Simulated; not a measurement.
# Tl_B in BP (F-43m), charge 0, part 2 of 2

Aim: the structure, spin and electronic states of Tl_B in BP (F-43m) with charge 0. The model is a cell of 54 host atoms with 1 B taken out and 1 Tl put in.

Plane-wave PAW DFT, r2SCAN; relaxation and single points of a defect supercell.

So far: Set-up; Relaxation, r2SCAN.

## (3) Single point

Level of this step: plane-wave PAW DFT, r2SCAN; single point of a neutral defect supercell on the structure relaxed with r2SCAN; PAW set soft_1.

This run also reports how far each state near the gap is spread, and the spin density at the nuclei.

File q0_M2.point/input.yaml:

```yaml
crystal:
  checkpoint: "../q0_M2.relax.run"
  host: checkpoint
basis:
  ecutwfc: 500
  xc_grid: 2
hamiltonian:
  xc: r2scan
  pseudopotentials: { kind: paw, paw: { folder: soft_1 } }
kpoints:
  mp_grid: { grid: [2, 2, 2], shift: [0.5, 0.5, 0.5] }
magnetization:
  spin_polarized: true
  initial_magnetization: 2
  spin_locking: { lock_magnetization: hard }
scf:
  occupations: { method: fixed }
  max_iter: 100
output:
  forces: true
  eigenvalues: true
  charged_corrections:
    epsilon: 9.31
    static_epsilon: 9.42
    defect_position: [0.666667, 0.333333, 0.666667]
  eigenstates: { localisation: true }
  populations: true
  efg: {}
  band_densities: [{ bands: [v1, v1] }, { bands: [c1, c1] }]
  write_density: true
  write_potential: true
  volumetric_format: npy
  elf: true
checkpoint:
  read: "../q0_M2.relax.run"
  write: "../q0_M2.point.run"
  compress: false
  write_wavefunctions: false
  write_every: 100000
```

Started as:

```
dft run input.yaml --threads 4 --pin off --max-ram 7536MiB --backend cpu --events-out ev --progress --plain --runs-dir out
```

Numbers of over 12 decimals in the logs are rounded to 6 here.

Log:

```text
[...]
crystal.checkpoint: the structure is that of <dir>, a `relax` run, at its step 10: its result, under r2scan at a charge of 0 e; 54 atoms read, 0 with a starting moment; crystal.structure_sha256 for this input is
Tl: output.efg is read without spin–orbit coupling, which moves field gradients at and beside such atoms by some per cent and up to a factor of two; PAW files take it under magnetization.noncollinear and magnetization.spin_orbit
[...]
Crystal: 54 atoms, lattice volume = 630.129 Å³
Basis set: ecut = 500 eV, 16049 PW (Γ), exchange–correlation on 144×144×144 points (8 copies of the dense FFT grid, shifted against one another)
Bands: 168, of which v1, the nominal top of the filled ones, is band 113 counted from 1 (112 counted from 0)
Symmetry: 1 space group operations
[...]
k-points: 4 of 8 (time reversal used)
[...]
Stability of the state it starts from, as read at its close in the collinear treatment: not read, because the mixer in use, unlike msr1, does not test its closes by its own steps (another_mixer); its run was given moments
Starting moments: Σ|m| = 2 μB on 54 of 54 sites; this step starts from the density that it was given
[...]
SCF iter   1: F=—  HF=-36046.384911 eV  |F-HF|=—  |Δ(HF+E_count)|=         —  Δρ=3.25e-7 (↑2.99e-7 ↓3.25e-7)  dr2=2.00e-9  dr2_τ=7.81e-12  dr2_m=9.98e-12  M=2.000 μB ∫|m|=2.017 μB  β_m=1.20  ethr=2.87e-12  ⟨swp⟩=3.0  Hψ=3178  notcnv=0
[...]
SCF iter   2: F=-36046.384911 eV  HF=-36046.384911 eV  |F-HF|=3.86e-10  |Δ(HF+E_count)|=  3.86e-10  Δρ=2.55e-7 (↑2.34e-7 ↓2.55e-7)  dr2=1.22e-9  dr2_τ=4.53e-12  dr2_m=4.60e-12  M=2.000 μB ∫|m|=2.017 μB  ethr=1.00e-12  ⟨swp⟩=7.5  Hψ=5472  notcnv=0
SCF 1 converged in 2 iterations: F = -36046.384911 eV  dr2 = 1.22e-9
[...]
this state was not tested for a lower state beside it, because the mixer in use, unlike msr1, does not test its closes by its own steps (another_mixer; see scf.mixing.algorithm and scf.lower_state_search)
SCF converged after 2 iterations
Magnetization: 2.0000 μB (114.0000 up, 112.0000 down)
Absolute magnetization: 2.0189 μB (∫|ρ↑−ρ↓|, with the PAW one-centre terms)
[...]
Per-site moments (μB) at R_I (Å): [(0.00717351, 0.808159), (0.022250, 0.793729), (0.00744875, 0.808498), [... 51 left out ...]
Free energy (F): -36046.384911 eV
[...]
Internal energy: -36046.384911 eV  (E = F + TS)
E sigma→0 (E₀):  -36046.384911 eV
Fermi energy:    10.670080 (↑ 11.253056, ↓ 10.087104) eV
[...]
--- Forces (eV/Å), atoms counted from 1 ---
  atom   1  B     -0.00027046    -0.00008253     0.00042966
  atom   2  P      0.00060319     0.00065789    -0.00058362
  [... 2 atoms left out ...]
  atom   5  B     -0.00070954     0.00043645     0.00130997
  [... 3 atoms left out ...]
  atom   9  B     -0.00084009    -0.00002356     0.00072249
  [... 12 atoms left out ...]
  atom  22  P     -0.00128293    -0.00004401    -0.00214442
  [... 1 atom left out ...]
  atom  24  P      0.00039751     0.00115872    -0.00233928
  [... 3 atoms left out ...]
  atom  28  P     -0.00019124     0.00124870    -0.00188452
  [... 6 atoms left out ...]
  atom  35  B      0.00000412    -0.00035804     0.00211979
  [... 1 atom left out ...]
  atom  37  B     -0.00171070    -0.00134997     0.00177400
  [... 2 atoms left out ...]
  atom  40  P     -0.00055709     0.00108677    -0.00041770
  [... 6 atoms left out ...]
  atom  47  Tl     0.00239101    -0.00208002     0.00154557
  [... 3 atoms left out ...]
  atom  51  B     -0.00205400     0.00027705     0.00028733
  [... 3 atoms left out ...]
  max |Σ_I F_I| component: 5.01e-3 eV/Å
--- PAW observables at the nuclei: V_zz in 10²¹ V/m², potentials from the cell's mean, atoms counted from 1 ---
  [... 8 lines on atoms farther from the defect left out ...]
  atom   5  B  V_zz =    +0.162667   η = 0.2396   by run symmetry: allowed
            electrostatic potential = -326.507883 V   contact ρ = 485.177638 e/Å³   contact ρ_s (e/Å³): all electrons +0.112888, valence +0.129711
  [... 6 lines on atoms farther from the defect left out ...]
  atom   9  B  V_zz =    -0.187233   η = 0.7087   by run symmetry: allowed
[...]
atom  22  P  V_zz =    -1.752676   η = 0.2167   by run symmetry: allowed
[...]
atom  24  P  V_zz =    +0.874827   η = 0.9925   by run symmetry: allowed
[...]
atom  28  P  V_zz =    +2.196940   η = 0.3085   by run symmetry: allowed
[...]
atom  35  B  V_zz =    +0.101828   η = 0.5371   by run symmetry: allowed
[...]
atom  37  B  V_zz =    +0.172108   η = 0.5105   by run symmetry: allowed
[...]
atom  40  P  V_zz =    +1.123885   η = 0.7201   by run symmetry: allowed
[...]
atom  47  Tl V_zz =   -26.687745   η = 0.7230   by run symmetry: allowed
[...]
atom  51  B  V_zz =    +0.102241   η = 0.4280   by run symmetry: allowed
[...]
--- Band table (eV; the first three rows and the last of 8) ---
[...]
[... further k-points left out ...]
--- Löwdin populations: 54 sites ---
  site symbol       q [e]    m [muB]
     0      B      3.6452     0.0177
     1      P      4.2596     0.0441
  [... 2 atoms left out ...]
     4      B      3.6408     0.0501
  [... 3 atoms left out ...]
     8      B      3.6482     0.0353
  [... 12 atoms left out ...]
    21      P      4.4746     0.0284
  [... 1 atom left out ...]
    23      P      4.4437     0.1251
  [... 3 atoms left out ...]
    27      P      4.4189     0.1867
  [... 6 atoms left out ...]
    34      B      3.6431     0.0465
  [... 1 atom left out ...]
    36      B      3.6418     0.0480
  [... 2 atoms left out ...]
    39      P      4.4391     0.1365
  [... 6 atoms left out ...]
    46     Tl     12.8765     0.1496
  [... 3 atoms left out ...]
    50      B      3.6445     0.0436
  [... 3 atoms left out ...]
  spilling = 0.008841 (of n_electrons = 226.000000)
--- Band densities, each state counted as filled ---
  window                                       electrons  max residual (eV)  cut levels
  bands: [v1, v1]                    1.000000 + 1.000000             8.2e-6           0
  bands: [c1, c1]                    1.000000 + 1.000000             1.1e-5           0
```

Elapsed: 1.9 min, on 4 threads of Arm Neoverse N1, shared host; peak memory 3.1 GiB; 6.9 min of CPU time.

From eigenstates.tsv, first k-point; energies on the run's zero. The participation number counts the atoms that a state is spread over, of 54; bands count from 0.

| spin | band | energy (eV) | occupation | participation | largest share on | share |
| --- | --- | --- | --- | --- | --- | --- |
| down | 106 | 8.324 | 1.00 | 45.7 | P46 | 0.03 |
| down | 107 | 8.341 | 1.00 | 45.2 | P42 | 0.04 |
| down | 108 | 8.954 | 1.00 | 40.3 | P24 | 0.05 |
| down | 109 | 8.971 | 1.00 | 40.4 | P28 | 0.05 |
| down | 110 | 9.249 | 1.00 | 15.8 | P22 | 0.17 |
| down | 111 | 10.087 | 1.00 | 17.7 | P24 | 0.13 |
| down | 112 | 10.159 | 0.00 | 17.1 | P28 | 0.16 |
| down | 113 | 11.387 | 0.00 | 51.7 | Tl47 | 0.03 |
| down | 114 | 11.541 | 0.00 | 51.1 | P16 | 0.03 |
| down | 115 | 11.543 | 0.00 | 51.3 | P2 | 0.03 |
| down | 116 | 11.823 | 0.00 | 49.0 | P42 | 0.03 |
| up | 108 | 8.873 | 1.00 | 38.4 | P28 | 0.07 |
| up | 109 | 8.879 | 1.00 | 38.8 | P24 | 0.05 |
| up | 110 | 9.168 | 1.00 | 16.9 | P22 | 0.16 |
| up | 111 | 9.890 | 1.00 | 21.7 | P28 | 0.14 |
| up | 112 | 9.896 | 1.00 | 20.8 | P24 | 0.11 |
| up | 113 | 11.253 | 1.00 | 49.5 | Tl47 | 0.04 |
| up | 114 | 11.470 | 0.00 | 50.2 | P16 | 0.03 |
| up | 115 | 11.478 | 0.00 | 50.6 | P2 | 0.03 |
| up | 116 | 11.764 | 0.00 | 49.3 | P42 | 0.03 |
| up | 117 | 11.771 | 0.00 | 49.1 | P46 | 0.03 |
| up | 118 | 11.841 | 0.00 | 43.3 | P22 | 0.04 |

Under r2SCAN at the first k-point of a 2×2×2 shifted mesh, the highest filled state is spin up, spread over 50 of 54 atoms, and the lowest empty one, 1.09 eV below it, is spin down, spread over 17 of 54 atoms.

Valence electrons by atom (Löwdin), nearest atoms first, with the excess over far atoms of the same element, which can also hold differences between inequivalent host sites (the log counts sites from 0):

| atom | distance from the centre (Å) | electrons | excess |
| --- | --- | --- | --- |
| Tl47 | 0.02 | 12.876 | - |
| P22 | 2.33 | 4.475 | 0.195 |
| P40 | 2.34 | 4.439 | 0.159 |
| P24 | 2.35 | 4.444 | 0.164 |
| P28 | 2.36 | 4.419 | 0.139 |
| B5 | 3.25 | 3.641 | 0.001 |
| B37 | 3.25 | 3.642 | 0.002 |
| B9 | 3.25 | 3.648 | 0.008 |

The largest moments in the atoms' spheres: P28 0.06, P40 0.05, Tl47 0.05, P24 0.04, B5 0.03, P16 0.03 μB.

Isotropic hyperfine couplings from the contact spin densities (Fermi contact term with core polarisation, no dipolar part), the largest:

| atom | isotope | distance from the centre (Å) | contact spin density (e/Å³) | A (MHz) |
| --- | --- | --- | --- | --- |
| Tl47 | 205Tl | 0.02 | 18.8 | 3661.7 |
| P28 | 31P | 2.36 | 0.545 | 73.1 |
| P40 | 31P | 2.34 | 0.395 | 53.0 |
| P24 | 31P | 2.35 | 0.360 | 48.3 |
| P16 | 31P | 4.93 | 0.259 | 34.8 |
| P32 | 31P | 4.94 | 0.255 | 34.2 |
| P2 | 31P | 4.94 | 0.236 | 31.6 |
| P48 | 31P | 5.89 | 0.228 | 30.5 |
| P34 | 31P | 4.94 | 0.204 | 27.4 |
| P4 | 31P | 4.94 | 0.171 | 23.0 |

Spin density in the ac plane at fractional y = 0.333, through the centre, with atoms of B and Tl within 0.45 Å of it.

Ten even steps from '_' (-0.08 × 1e-2 e/Å³) to '@' (2.43 × 1e-2 e/Å³), each cell a mean:
```
__....__________..==**==--..________..::......________
________......__..::==----------..____......::....____
________..::::..____......--**%%**::______..::--::..__
__________......________..::++@@%%==::____....::::..__
__________....____________::==**++==::..____..........
....________......________::==++--::......______......
::::....____..::........__..==**====--......______..::
..====::..__..--::::--::..__::==----==--..::::..____..
__==**++--..__::::::==--::____..::..--++::--**++::____
__..--==++::........::::::..____..::--==--==%%@@**..__
______..----::..______........____..--++++++##@@%%::__
..______..::::..__________......____..::------++++--..
....______........__________....::..____........::--::
::..________........__________..----::..________::----
::____________....::....________::==--..________::==++
::::::....________..::....______..::::....______..--==
::%%%%**==::..______..::....____..::::::..________....
..**%%%%**==::..______....::........::::..........____
__..--====----::..______..::--::..____........::::..__
______....::====::________..::==--..__________......__
__________..++##==..________..--++--..________________
..________..++%%##::__________..==++--..____________..
....________--##%%--____....____..====::..__________..
......________::--::::::::..________..::..____________
```
Columns run along a (9.6 Å), rows up along c (9.6 Å). Atoms in or near the plane, at fractional coordinates: B at (0.00, 0.00), B at (0.00, 0.33), B at (0.00, 0.67), B at (0.33, 0.00), B at (0.33, 0.33), B at (0.33, 0.67), B at (0.67, 0.01), B at (0.67, 0.33), Tl at (0.67, 0.67).

Electrostatic potential energy in the ac plane at fractional y = 0.333, through the centre, with atoms of B and Tl within 0.45 Å of it. With pseudopotentials it is smooth inside the atoms' cores, unlike the true potential.

Values in eV, 13 rows by 16 columns, each cell a mean:
```
-22  -3   0  -6  -2 -18  -9   2  -9  -1 -10 -17   2  -4  -4  -6
  8   9   3 -17 -10   7   9   9   2   0   8   9   9  -3 -19  -3
  9  12  11   5   1   7  12  12   7  -2   0   9  12  10   3   2
-11   9  11   8 -14 -14   7  11   4 -24 -30 -17   7  12   6 -17
-30  -6   3   1  -9 -29 -11   7   6 -12 -31 -32 -11   8   6 -13
  1   4  -1 -20  -8   2   3   3  -7   0  -5 -16  -5   5  -5  -3
  5  11  10  -1  -4   7  11   9  -1  -1   8  10  10  10   3  -4
  1  11  12   9  -4  -3   9  12  10   1  -4   8  12  12   7  -5
-29  -1   7   6 -12 -31 -10   7   7  -3 -30 -19   6   7   5 -23
-12  -2  -2 -16  -3  -6  -5   3 -14  -9  -5 -11   3  -8 -13  -1
  9  10   7 -10 -10   7  11   9  -4 -14   2  10  10   3 -13  -3
  8  12  12   8   0   4  11  12  10   3   1   9  12  11   6   1
-21   6  10   7 -18 -27  -2   7   6  -4 -29 -14   8  10   5 -25
```
Columns run along a (9.6 Å; values clipped at the 3rd and 97th percentile), rows up along c (9.6 Å). Atoms in or near the plane, at fractional coordinates: B at (0.00, 0.00), B at (0.00, 0.33), B at (0.00, 0.67), B at (0.33, 0.00), B at (0.33, 0.33), B at (0.33, 0.67), B at (0.67, 0.01), B at (0.67, 0.33), Tl at (0.67, 0.67).

Valence density in the ac plane at fractional y = 0.333, through the centre, with atoms of B and Tl within 0.45 Å of it. It is the smooth field of the valence electrons, not physical close to the nuclei.

Ten steps, logarithmic in the rise over the least value, from '_' (0.1 e/Å³) to '@' (5.9 e/Å³), each cell a mean:
```
==++++++======++++++++++++====++++++++++++++======++++
====++++++==++++++==============++========++++==++++++
------============--------==========------========++==
--::..::--==++++==--::....::--====--::....::--==++++==
--..____::--==++==--..____..--==++==--..____..--==++==
==::..__..::==++++==::____..--++####**==..____::==++++
++==--....::==++++==--::..::==**%%@@%%##==::..::--==++
==++==------==++========--::--**%%@@@@%%**==::::--==++
++++++++====++++++==++++======++##@@@@@@##++==--==++++
++++++++++++++++++++++++++======++##%%%%##++======++++
====--========++====--==============++++++============
==--::::--==++++==--::::--========--------::----======
==::..__..--==++==--..__..--========::..____..::==++++
==--..____::==++++==::..__..--==++==--::______::--==++
++==--....::==++++++==::....::==++++==--::....::--==++
==++==------==++====++==------==++========------==++++
==++++++======++++==++++++======++++==++++========++++
++++++++++++++++++====++++++++++++++++++++++++==++++++
==----==++++==++====----========++====----========++==
--::..::--==++++==--::..::--==++++==--::..::--==++++==
--..____::--++++==--..____::--==++==--::____::--==++==
==::____..::==++++==::..__..::==++++==--..____::==++++
++==::....::==++++++==--::::--==++++++==::....::--++++
==++==------==++====++==========++====++==------==++==
```
Columns run along a (9.6 Å), rows up along c (9.6 Å). Atoms in or near the plane, at fractional coordinates: B at (0.00, 0.00), B at (0.00, 0.33), B at (0.00, 0.67), B at (0.33, 0.00), B at (0.33, 0.33), B at (0.33, 0.67), B at (0.67, 0.01), B at (0.67, 0.33), Tl at (0.67, 0.67).

From the caveats of place-levels on the r2SCAN run of this state at a 2×2×2 shifted mesh, each cut to its opening words:

- charge 0 (2 μB): its moments are held at its close (magnetization.spin_locking), by a field of 0.729 eV a Bohr magneton, and its energy and levels are of the state that this [...]
- charge 0 (2 μB): filled levels lie above empty ones at the fixed electron count
- charge 0 (2 μB): flagged: stability check not made

## (4) Outcome

```
charge                                                                 : 0
total moment                                                           : 2.00 μB, locked in the input
energy over the lowest state of this charge, uncorrected               : 1.49 eV
energy gained in the first finished relaxation of this state as set up : 11.32 eV, from the randomly displaced start
largest displacement from the ideal sites                              : 0.39 Å
neighbours of Tl47                                                     : P 2.32, P 2.34, P 2.35, P 2.36, B 3.24, B 3.24, B 3.25, B 3.26, B 3.26, B 3.26, B 3.26, B 3.26, B 3.26, B 3.27 Å
move of Tl47 off its site                                              : 0.02 Å
highest filled state at the first k-point                              : spin up, spread over 50 of 54 atoms
lowest empty state at the first k-point                                : 1.09 eV below it, spin down, spread over 17 of 54 atoms
```

What this shows: At charge 0 the cell relaxes by 11.32 eV from its start (a figure that depends in part on that start) in its first finished relaxation; after the last one (r2SCAN) atoms stand up to 0.39 Å from the ideal sites; at the first k-point the highest filled state is spread over 50 of 54 atoms and the lowest empty one lies 1.09 eV below it. place-levels (r2SCAN) holds charge 0 at 0 μB (lowest) and 2 μB (1.49 eV over the lowest), and puts (+1/0) at -0.05 eV (with band filling) and (0/−1) at 1.44 eV (with band filling) (no change of the lowest state) above the valence top, with a gap of 1.41 eV. Another run of this charge, with another spin or start, lies 1.49 eV lower under r2SCAN at a 2×2×2 shifted mesh, so this is not the ground state. The energy fell by 11.323 eV from the randomly displaced start; against the sites as typed, P28 ends farthest off, by 0.39 Å, once the mean shift is taken out. Under r2SCAN the spin or a carrier reads as spread out; as far as it is, those hyperfine couplings shrink as the cell grows and aren't those of a centre alone. Limits: r2SCAN makes the gap too small and tends to spread out bound carriers; spin–orbit coupling, which can matter with heavy atoms, is left out.

[Logs are printed without paths, hosts, clocks, repeated set-up lines and the standing remarks that a program may print on its own settings, such as how far it seeks lower states.]

[Hosts, paths, dates, database ids (printed as entryN), source tags and the programs' standing remarks are cut or masked in the printed files.]

[A defect's name tells the site on which it was built; relaxed atoms can leave that site.]

[For some hosts the program warned that the k-mesh of the response run may be too coarse for force constants and the static dielectric constant; such warnings are not shown here.]
